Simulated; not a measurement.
# Trilayer TiSeS: surface electronic structure, part 3 of 3

How far below the vacuum do the levels of trilayer TiSeS lie, and where along the normal do they sit?

DFT, LDA, plane-wave PAW, default files, scalar-relativistic.

So far, work function, upper face (eV): step 3 (relaxation) 5.71.

## 4. Bands by layer (continued)

Shapes are the site's partial DOS without matrix elements, which overweights lines from ligand s bands. Table of intensity by emission energy less the core level's binding energy, zero at the Fermi level; read off at these points; 7 of 11 lines; values in % of the unpolarised maximum:

```csv
emission energy less the core level's binding energy (eV),Se K-beta valence,"Se K-beta valence, E along x","Se K-beta valence, E along y","Se K-beta valence, E along z",Se L3-N1,Ti L-alpha,S K-beta
-16.0,1.71,1.68,1.68,1.79,5.61,0.228,0.295
-15.0,2.19,2.13,2.13,2.31,11.8,0.394,0.401
-14.0,2.99,2.89,2.89,3.20,32.8,1.05,0.746
-13.0,3.96,3.75,3.75,4.38,79.0,6.15,1.51
-12.0,4.35,4.09,4.09,4.86,81.9,10.1,1.37
-11.0,4.58,4.43,4.43,4.88,23.7,1.24,0.883
-10.0,5.52,5.44,5.44,5.68,9.23,0.614,1.04
-9.0,7.40,7.35,7.35,7.50,4.88,0.559,1.44
-8.0,10.9,10.9,10.9,11.0,3.09,0.710,2.28
-7.0,18.0,18.0,18.0,18.2,2.29,1.21,4.39
-6.0,33.8,33.7,33.7,34.0,2.27,4.21,14.4
-5.0,58.6,59.5,59.5,56.8,3.58,29.1,58.2
-4.0,76.9,79.7,79.7,71.3,4.85,35.6,68.1
-3.0,92.6,93.3,93.3,91.2,4.35,98.8,99.1
-2.3,99.7,97.6,97.6,104,4.21,54.2,58.3
-2.1,99.9,97.3,97.3,105,4.15,50.9,52.2
-2.0,99.6,96.7,96.7,106,4.10,50.4,50.3
-1.0,78.5,73.9,73.9,87.7,2.56,32.0,33.4
0.0,43.2,39.9,39.9,49.6,1.13,11.0,9.74
1.0,22.0,20.5,20.5,24.9,0.619,1.23,3.02
```

Window up to 2.5 eV. Shell moments, by row:

```csv
element,shell,occupied states an atom,centre of occupied part (eV),rms width of occupied part (eV),centre up to the window's top (eV),rms width up to the window's top (eV)
Se,4s,1.837,-11.98,2.428,-11.86,2.729
Se,4p,4.338,-2.866,1.741,-2.368,2.112
Ti,4s,0.5853,-9.014,4.597,-8.125,5.248
Ti,4p*,0.215,-3.816,3.184,-2.314,3.457
Ti,3d,2.81,-3.549,2.804,-0.6212,2.863
S,3s,1.767,-11.94,2.421,-11.8,2.76
S,3p,4.447,-3.357,1.536,-2.918,1.977
```

Shapes are the site's partial DOS without matrix elements, which overweights lines from ligand s bands. Emission peaks, by row:

```csv
line,energy (eV),height (%)
Se K-beta valence,-2.15,100
"Se K-beta valence, E along x",-2.3,97.67
"Se K-beta valence, E along y",-2.3,97.67
"Se K-beta valence, E along z",-1.95,105.6
Se L3-N1,-12.45,100
Ti L-alpha,-12.35,14.59
Ti L-alpha,-4.85,30.73
Ti L-alpha,-2.95,100
S K-beta,-3.05,100
"S K-beta, E along x",-3.05,109.8
"S K-beta, E along y",-3.05,109.8
"S K-beta, E along z",-4.7,61.31
"S K-beta, E along z",-2.95,80.88
"S L2,3",-12.35,100
```

Recipe: projected DOS times atomic cross section and asymmetry factor (linear light, 54.7° from the polarisation), occupied states only, Fermi edge at 77 K, a Lorentzian width of 0.05 eV growing by 0.03 eV per eV of binding energy, and a resolution of 0.3 eV. Each atom is damped by exp[−depth/(λ cos θ)], θ = 0° from the normal, λ from the universal curve. Curves are cut 10 eV under the photon energy, above any shell that the free atom's threshold puts out of reach, or at the lower edge of the window: 11.2 eV at 21.2 eV, 16.1 eV at 40.8 eV, 16.1 eV at 100 eV, 16.1 eV at 1486.7 eV and 16.1 eV at 5414.7 eV. A star in tables and legends marks shells that hold the states left over by the projection (0.9 % of the filled ones), a stand-in for orbitals that the files don't project on. Matrix elements of the solid and inelastic losses aren't modelled, nor non-dipole terms, which matter above 3 keV.

Share of each shell in the spectrum's area (%), by photon energy:

```csv
shell,21.2 eV,40.8 eV,100 eV,1486.7 eV,5414.7 eV
Se 4s,0.0,2.7,7.3,25.2,42.4
Se 4p,48.5,12.2,7.1,38.2,30.5
Ti 4s,0.1,0.5,0.6,1.6,2.1
Ti 3d,31.4,74.7,56.9,3.0,0.3
S 3s,0.0,3.8,7.4,19.3,20.4
S 3p,19.9,6.2,20.6,12.6,4.2
```

Regions along c: top from 19.7 to 25.9 Å, middle from 13.0 to 17.3 Å, bottom from 4.4 to 10.6 Å.

States with weight above 0.08 nearest the zero at K of the zone, within the window kept, -5.7 to 2.8 eV (levels that the program groups as degenerate share a row):

```csv
E (eV),"weight, total","weight, top","weight, middle","weight, bottom"
-2.02,1.00,0.09,0.40,0.27
0.85,1.00,0.00,0.00,0.94
0.88,1.00,0.03,0.96,0.00
0.89,1.00,0.82,0.04,0.00
1.20,1.00,0.08,0.41,0.44
1.31,1.00,0.37,0.19,0.36
1.34,1.00,0.29,0.46,0.17
1.43,1.00,0.49,0.36,0.08
1.52,1.00,0.43,0.07,0.39
1.74,1.00,0.14,0.44,0.36
```

States with weight above 0.08 nearest the zero at Γ of the zone, within the window kept, -5.7 to 2.8 eV (levels that the program groups as degenerate share a row):

```csv
E (eV),"weight, total","weight, top","weight, middle","weight, bottom"
-1.12,1.00,0.31,0.15,0.24
-0.08,2.00,0.18,1.22,0.18
-0.03,1.00,0.26,0.36,0.15
0.13,2.00,0.46,0.17,0.54
0.25,2.00,0.59,0.33,0.66
0.29,2.00,0.42,0.72,0.66
0.32,2.00,0.23,0.97,0.67
0.33,2.00,1.22,0.49,0.07
1.00,1.00,0.08,0.23,0.57
1.33,1.00,0.30,0.19,0.22
```

States with weight above 0.08 nearest the zero at M of the zone, within the window kept, -5.7 to 2.8 eV (levels that the program groups as degenerate share a row):

```csv
E (eV),"weight, total","weight, top","weight, middle","weight, bottom"
-1.38,1.00,0.37,0.05,0.22
-1.22,1.00,0.22,0.39,0.15
-1.19,1.00,0.32,0.38,0.08
-0.01,1.00,0.15,0.38,0.37
0.08,1.00,0.25,0.09,0.45
0.12,1.00,0.25,0.46,0.07
1.25,1.00,0.00,0.00,0.99
1.28,1.00,0.01,0.99,0.00
1.28,1.00,0.95,0.01,0.00
1.56,1.00,0.01,0.08,0.87
```

The largest force component on a free atom is 0.123 eV/Å. The relaxation held a dispersion term that this run leaves out, so the two needn't agree; the term doesn't enter the levels. At the Fermi level the DOS is 2.12 states/eV a cell, and on the broadened curves Ti 3d holds 59 % of the total there.

## 5. Maps in the surface zone

Analysers record intensity over the zone at fixed energy, so the same weights are taken on a square grid of wave vectors.

Input file input.yaml:

```yaml
crystal:
  lattice:
    - [3.4882679801, 0.0, 0.0]
    - [-1.74413399, 3.0209286859, 0.0]
    - [0.0, 0.0, 30.2840966127]
  atoms:
    - { symbol: Se, position: [0.6666666667, 0.3333333333, 0.7222750935] }
    - { symbol: Ti, position: [0.3333333333, 0.6666666667, 0.6709870757] }
    - { symbol: S, position: [0.0, 0.0, 0.6285865266] }
    - { symbol: Se, position: [0.6666666667, 0.3333333333, 0.5465522562] }
    - { symbol: Ti, position: [0.3333333333, 0.6666666667, 0.495730571] }
    - { symbol: S, position: [0.0, 0.0, 0.4532175979] }
    - { symbol: Se, position: [0.6666666667, 0.3333333333, 0.3714459878] }
    - { symbol: Ti, position: [0.3333333333, 0.6666666667, 0.3202142442] }
    - { symbol: S, position: [0.0, 0.0, 0.2781088401] }
kpoints:
  mp_grid: { grid: [12, 12, 1] }
scf:
  occupations: { method: fermi_dirac, width: 0.05 }
  n_extra_bands: 11
hamiltonian:
  xc: lda
  pseudopotentials: { kind: paw }
output:
  forces: true
  write_potential: true
  volumetric_format: []
  eigenstates:
    kpoints:
      - [0.2838241, -0.2621386, 0.0]
      - [0.3554417, -0.2979474, 0.0]
      - [0.4270593, -0.3337561, 0.0]
      - [0.4986769, -0.3695649, 0.0]
      - [-0.4297055, -0.4053737, 0.0]
      - [-0.3580879, -0.4411825, 0.0]
      # [... 115 more points ...]
      - [-0.0716176, 0.0358088, 0.0]
      - [0.0, 0.0, 0.0]
    e_range: [-3.0, 1.5]
    unfold:
      supercell_matrix: [[1, 0, 0], [0, 1, 0], [0, 0, 1]]
      layers:
        axis: 3
        edges: [0.146026, 0.35002, 0.427703, 0.572681, 0.649786, 0.854357]
efield:
  axis: 3
  dipole_correction: true
```

Run with:

```bash
dft run input.yaml --threads 4 --pin off --max-ram 8192MiB --backend cpu --events-out ev --progress --plain --runs-dir out
```

Numbers of over 12 decimals in the logs are rounded to 6 here.

Output:

```text
[...]
Crystal: 9 atoms, lattice volume = 319.128 Å³
Basis set: ecut = 420 eV, 6215 PW (Γ)
Bands: 62, of which v1, the nominal top of the filled ones, is band 51 counted from 1 (50 counted from 0)
Symmetry: 6 space group operations
[...]
k-points: 19 of 144 (time reversal used)
[...]
SCF iter   1: F=—  HF=-26120.325684 eV  |F-HF|=—  |Δ(HF+E_count)|=         —  Δρ=4.77e-3  dr2=1.69e-1  ethr=1.77e-3  p=0.007 e·Å  D=3.78e-3 V/Å  ΔV_dip=-0.11 eV  dr2_dipole=4.68e-2  V_vac-E_F(+/−)=5.61/5.72 eV  ⟨swp⟩=7.1  Hψ=4711  notcnv=0
[...]
SCF iter   8: F=-26120.308851 eV  HF=-26120.308851 eV  |F-HF|=3.62e-8  |Δ(HF+E_count)|=   1.03e-8  Δρ=3.50e-6  dr2=5.80e-8  ethr=9.80e-11  p=-0.003 e·Å  D=-1.59e-3 V/Å  ΔV_dip=0.05 eV  dr2_dipole=9.08e-13  V_vac-E_F(+/−)=5.71/5.66 eV  ⟨swp⟩=14.1  Hψ=9061  notcnv=0
SCF 1 converged in 8 iterations: F = -26120.308851 eV  dr2 = 5.80e-8
[...]
SCF converged after 8 iterations
Free energy (F): -26120.308851 eV
[...]
Internal energy: -26120.292018 eV  (E = F + TS)
E sigma→0 (E₀):  -26120.300435 eV
Entropy (-TS):   -0.016833 eV (-1.870 meV/atom)
Fermi energy:    2.547885 eV
Dipole field:    D = -0.001592 V/Å  (p = -0.002808 e·Å, saw-weighted, corrected)
Work function:   Φ+ = 5.7074 eV   Φ− = 5.6591 eV
[...]
--- Forces (eV/Å), atoms counted from 1 ---
  atom   1  Se     0.00000000     0.00000000     0.12251525
  atom   2  Ti    -0.00000000     0.00000000     0.11406832
  atom   3  S     -0.00000000     0.00000000     0.03260325
  atom   4  Se     0.00000000    -0.00000000    -0.01917394
  atom   5  Ti     0.00000000     0.00000000     0.01580475
  atom   6  S     -0.00000000     0.00000000     0.00629633
  atom   7  Se     0.00000000    -0.00000000    -0.05983000
  atom   8  Ti     0.00000000     0.00000000    -0.10557774
  atom   9  S     -0.00000000     0.00000000    -0.10638130
  max |Σ_I F_I| component: 3.25e-4 eV/Å
--- Band table (eV; the first three rows and the last of 19) ---
  k-point 0: bands = [... 47 lower, 2.6796, 2.6796, 2.8013, 2.8013, 2.8403, 2.8403, 2.8634, 2.8634, ... 7 higher]
  k-point 1: bands = [... 47 lower, 2.0364, 2.2099, 2.3277, 2.5115, 3.0069, 3.0510, 3.0885, 3.2425, ... 7 higher]
  k-point 2: bands = [... 47 lower, 1.7298, 1.7598, 1.8643, 2.3106, 2.9786, 2.9953, 3.0265, 3.6374, ... 7 higher]
  k-point 18: bands = [... 47 lower, 0.2388, 0.2521, 0.4372, 0.5270, 3.3936, 3.4230, 3.4395, 3.7515, ... 7 higher]
```

It took 1.7 min on 4 threads of Arm Neoverse V1, shared host; peak memory 1.6 GiB.

A(k, E = +0.00 eV), top over kx and ky. Zero: Fermi level; centre [0, 0, 0]; axes [1, 0, 0], [0, 1, 0].

Ten even steps from '_' (0.10 eV⁻¹) to '@' (2.45 eV⁻¹):
```
....______________..--..______________....
__________________..==..__________________
__________________..==..__________________
__________________..==..__________________
....______________..--..______________....
..::--::____________::____________::--::..
__..--==--..________..________..--==--..__
______..----..______..______..----..______
__________..........::..........__________
________________..==##==..________________
________________::##@@##::________________
________________..==##==..________________
__________..........::..........__________
______..----..______..______..----..______
__..--==--..________..________..--==--..__
..::--::____________::____________::--::..
....______________..--..______________....
__________________..==..__________________
__________________..==..__________________
__________________..==..__________________
....______________..--..______________....
```
Columns: kx (Å⁻¹) from -1.29 to 1.29; rows upwards: ky (Å⁻¹) from -1.29 to 1.29.

A(k, E = -0.50 eV), top over kx and ky. Zero: Fermi level; centre [0, 0, 0]; axes [1, 0, 0], [0, 1, 0].

Ten even steps from '_' (0.06 eV⁻¹) to '@' (1.85 eV⁻¹):
```
::______________________________________::
..______________________________________..
..______________________________________..
::______________________________________::
::______________________________________::
..__________________..__________________..
__________________::--::__________________
____________....::::--::::....____________
____________::--::==%%==::--::____________
____________..--##@@##@@##--..____________
____________..::**##..##**::..____________
____________..--##@@##@@##--..____________
____________::--::==%%==::--::____________
____________....::::--::::....____________
__________________::--::__________________
..__________________..__________________..
::______________________________________::
::______________________________________::
..______________________________________..
..______________________________________..
::______________________________________::
```
Columns: kx (Å⁻¹) from -1.29 to 1.29; rows upwards: ky (Å⁻¹) from -1.29 to 1.29.

Levels are drawn here with a half width of 0.15 eV, so heights of A(k,E) don't compare between steps with other widths.

In the map at +0.00 eV the intensity peaks 0.00 Å⁻¹ from the map's centre (the map runs past the first zone), and 11 % of the points pass 30 % of that peak; the grid step of 0.13 Å⁻¹ is coarse against sharp contours.

## 6. Results

| Quantity | Value |
| --- | --- |
| work function | 5.71 eV (other face 5.66 eV) |
| Ti 3d centre of the filled part above −10 eV, from the plotted curve, middle | -2.81 eV |

**Reading.** The Fermi level of trilayer TiSeS lies 5.71 eV (other face 5.66 eV) below the vacuum. At 21.2 eV the valence spectrum has its highest listed peaks within 10.8 eV at 1.6 eV (Se 4p), 3.0 eV (mixed, Ti 3d leading) and 4.8 eV (mixed, Se 4p leading). At 1486.7 eV the valence spectrum has its highest listed peaks within 13 eV at 1.6 eV (Se 4p), 3.0 eV (Se 4p), 4.0 eV (Se 4p), 4.8 eV (Se 4p) and 12.3 eV (Se 4s). The shell named is the one with most of the intensity, cross sections included, not always the one with most states there. In the main run, from 1486.7 eV towards hard X-rays the Se 4s share grows by 17 points, as its cross section falls more slowly with photon energy than those of the shells it gains on. The run has no spin polarisation and ends without a clear gap; magnetic or distorted states weren't searched for. The structure comes from a computed Materials Project entry, not from a measurement. The in-plane lattice is the parent's, not this functional's own. Small or evenly spaced maxima in the DOS and spectra can be ripples of the k-mesh.

[Logs are printed without paths, hosts, clocks, repeated set-up lines and the standing remarks that a program may print on its own settings, such as how far it seeks lower states.]

[Hosts, paths, dates, database ids (printed as entryN), source tags and the programs' standing remarks are cut or masked in the printed files.]

[Maps of the electrostatic potential energy from the program leave out the sawtooth potential of an applied field or a dipole correction, so their vacuum need not be flat; work functions include it.]
